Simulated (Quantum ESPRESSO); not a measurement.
**TiBr2: magnetism against volume**

How does volume change the magnetic state of TiBr2?

Program: Quantum ESPRESSO 7.5. Level of theory: PBE; plane waves with GBRV 1.5 PBE potentials, no spin-orbit coupling. Results are calculated unless marked as measured.

Report form: the programs' logs are mostly left out.

The database entry behind the starting cell has ideal inner coordinates that were not refined, so it need not match the best structure at ambient conditions.

## Step 1: The structure

It takes space group P-3m1 (No. 164, trigonal). Conventional cell: a = 3.629 Å, b = 3.629 Å, c = 6.492 Å, α = 90.00°, β = 90.00°, γ = 120.00°. Nearest to Ti lie 6 Br at 2.65 Å. Br has 3 Ti at 2.65 Å nearest. Farther neighbours and most contacts between anions are not listed.

Structure file:

```cif
data_structure
_symmetry_space_group_name_H-M 'P 1'
_symmetry_Int_Tables_number 1
_cell_length_a 3.6290
_cell_length_b 3.6290
_cell_length_c 6.4920
_cell_angle_alpha 90.000
_cell_angle_beta 90.000
_cell_angle_gamma 120.000
_cell_volume 74.04
loop_
_atom_site_label
_atom_site_type_symbol
_atom_site_fract_x
_atom_site_fract_y
_atom_site_fract_z
_atom_site_occupancy
Ti1 Ti 0.00000 0.00000 0.00000 1
Br2 Br 0.33333 0.66667 0.25000 1
Br3 Br 0.66667 0.33333 0.75000 1
```

The cell comes from the Crystallography Open Database.

## Step 2: Volume 0.94, ferro +

All lengths scale alike; the factor is that of the volume. Atoms keep their fractional places. Seeded atoms are those given a starting moment.

Input file pw.in:

```
&CONTROL
  calculation = 'scf'
  prefix = 'pwscf'
  outdir = './tmp'
  pseudo_dir = './pseudo'
  disk_io = 'nowf'
  tprnfor = .true.
  tstress = .true.
/
&SYSTEM
  ibrav = 0
  nat = 3
  ntyp = 2
  ecutwfc = 40
  ecutrho = 280
  nbnd = 21
  occupations = 'smearing'
  smearing = 'fd'
  degauss = 0.00734986
  nspin = 2
  starting_magnetization(1) = 0.0833
  starting_magnetization(2) = 0
/
&ELECTRONS
  conv_thr = 6d-09
  electron_maxstep = 150
  mixing_beta = 0.3
/
ATOMIC_SPECIES
Ti     47.8670 ti_pbe_v1.4.uspp.F.UPF
Br     79.9040 br_pbe_v1.4.uspp.F.UPF
CELL_PARAMETERS bohr
   6.7178213938    0.0000000000    0.0000000000
  -3.3589106969    5.8178039851    0.0000000000
   0.0000000000    0.0000000000   12.0176623006
ATOMIC_POSITIONS crystal
Ti      0.0000000000    0.0000000000    0.0000000000
Br      0.3333333333    0.6666666667    0.2500000000
Br      0.6666666667    0.3333333333    0.7500000000
K_POINTS automatic
8 8 4 0 0 0
```

Started as:

```sh
> OMP_NUM_THREADS=1 mpirun -n 2 pw.x -nk 2 -in pw.in > pw.out
```

The job ended after 32 s (2 MPI ranks of Intel Xeon 6975P-C (Granite Rapids), shared host; peak memory 0.31 GiB; 63 s of CPU time).

Spin moment in the atom's sphere by atom:

```
atom  spin moment in the atom's sphere (μB)
 Ti1                                  0.794
 Br2                                  0.010
 Br3                                  0.010
```

Read from the output:

```yaml
smearing_term_ts: 0.07904 eV
pressure: 3.900 GPa
magnetization: 1.065 μB
absolute_magnetization: 1.09 μB
final_state: ferromagnetic
```

## Step 3: Volume 0.94, no spin polarisation

pw.in: that of step 2 with these lines changed.

```diff
@@ -15,3 +15,3 @@
   ecutrho = 280
-  nbnd = 21
+  nbnd = 20
   occupations = 'smearing'
@@ -19,5 +19,2 @@
   degauss = 0.00734986
-  nspin = 2
-  starting_magnetization(1) = 0.0833
-  starting_magnetization(2) = 0
 /
```

Wall time 12 s (2 MPI ranks); peak memory 0.27 GiB.

This step gave:

* smearing term TS: 0.09563 eV
* pressure: 2.845 GPa
* final state: non-magnetic (no spin polarisation)

## Step 4: Volume 1.1, ferro +

pw.in: that of step 3 with these lines changed.

```diff
@@ -15,3 +15,3 @@
   ecutrho = 280
-  nbnd = 20
+  nbnd = 21
   occupations = 'smearing'
@@ -19,2 +19,5 @@
   degauss = 0.00734986
+  nspin = 2
+  starting_magnetization(1) = 0.0833
+  starting_magnetization(2) = 0
 /
@@ -29,5 +32,5 @@
 CELL_PARAMETERS bohr
-   6.7178213938    0.0000000000    0.0000000000
-  -3.3589106969    5.8178039851    0.0000000000
-   0.0000000000    0.0000000000   12.0176623006
+   7.0791872020    0.0000000000    0.0000000000
+  -3.5395936010    6.1307559550    0.0000000000
+   0.0000000000    0.0000000000   12.6641177501
 ATOMIC_POSITIONS crystal
```

The job ended after 29 s (2 MPI ranks; peak memory 0.35 GiB; 57 s of CPU time).

Numbers from this step:

```
smearing term TS       : 0.07670 eV
pressure               : -1.852 GPa
magnetization          : 1.986 μB
absolute magnetization : 2.055 μB
final state            : ferromagnetic
largest moment         : 1.543 μB
```

## Step 5: What a mistake does

As a test, an input with a fault in it is run.

pw.in: that of step 4 with these lines changed.

```diff
@@ -11,3 +11,3 @@
   ibrav = 0
-  nat = 3
+  nat = 4
   ntyp = 2
@@ -25,3 +25,3 @@
   conv_thr = 6d-09
-  electron_maxstep = 150
+  electron_maxstep = 75
   mixing_beta = 0.3
@@ -31,6 +31,6 @@
 Br     79.9040 br_pbe_v1.4.uspp.F.UPF
-CELL_PARAMETERS bohr
-   7.0791872020    0.0000000000    0.0000000000
-  -3.5395936010    6.1307559550    0.0000000000
-   0.0000000000    0.0000000000   12.6641177501
+CELL_PARAMETERS angstrom
+   3.6290000000    0.0000000000    0.0000000000
+  -1.8145000000    3.1428061903    0.0000000000
+   0.0000000000    0.0000000000    6.4920000000
 ATOMIC_POSITIONS crystal
```

It took 0.68 s on 2 MPI ranks; peak memory 0.04 GiB.

The input was rejected at the start.

The program's message: “read_cards (4): wrong number of columns in ATOMIC_POSITIONS”

The fault put into the input: a wrong number of atoms.

## Step 6: All points

The runs not shown differ from these in the moved quantity alone.

States, by row:

```
volume        ferro +  no spin polarisation
  0.94  ferromagnetic          non-magnetic
  0.97  ferromagnetic          non-magnetic
     1  ferromagnetic          non-magnetic
  1.03  ferromagnetic          non-magnetic
  1.06  ferromagnetic          non-magnetic
   1.1  ferromagnetic          non-magnetic
```

Largest site moment, ferro + against volume:

```
volume (factor)  largest site moment, ferro + (μB)
         0.9400                              0.794
         0.9700                               1.14
         1.0000                               1.32
         1.0300                               1.43
         1.0600                               1.50
         1.1000                               1.54
```

The energy less that of the parallel start, no spin polarisation by volume:

```
volume (factor)  energy less that of the parallel start, no spin polarisation (meV a seeded atom)
         0.9400                                                                              16.2
         0.9700                                                                              38.3
         1.0000                                                                              72.0
         1.0300                                                                               111
         1.0600                                                                               152
         1.1000                                                                               205
```

Energy over the lowest against volume; values in meV an atom:

```
volume (factor)  ferro +  no spin polarisation
         0.9400     34.4                  39.8
         0.9700     18.4                  31.2
         1.0000     6.95                  30.9
         1.0300    0.809                  37.8
         1.0600        0                  50.6
         1.1000     6.94                  75.2
```

## Step 7: What came out

```
moment, parallel start       : 0.794 to 1.54 μB
states met from these starts : ferromagnetic
```

What this shows: The moment of the parallel start goes from 0.794 μB at 0.94 to 1.54 μB at 1.1. The net moment of the cell goes from 1.06 to 1.99 μB. The radius of the spheres follows the nearest distance, so part of the change of the site moments is the spheres'. Only a parallel start was run beside the spinless one, so opposed or spiral orders, which may lie lower, are not probed. Energies are free energies at an electronic temperature of 1160 K, which lowers moments and differences where the moments are itinerant. No Hubbard term acts here. In such compounds local and semilocal functionals without one often delocalise the d electrons, and can shrink or lose moments and miss the size, sign and order of the couplings. The smearing term is large for its width, so states at the Fermi level are partly filled: at this level the cell is a metal or has a gap of a few widths at most.

[Logs and program files are shortened in this print: banners, set-up blocks, solver, clock and traceback lines can be left out without a mark of their own.]

[Logs are printed without paths, hosts, clocks, repeated set-up lines and the standing remarks that a program may print on its own settings, such as how far it seeks lower states.]

[Hosts, paths, dates, database ids (printed as entryN), source tags and the programs' standing remarks are cut or masked in the printed files.]

[Where a cell is said to come from a database of computed structures, the database is the Materials Project.]
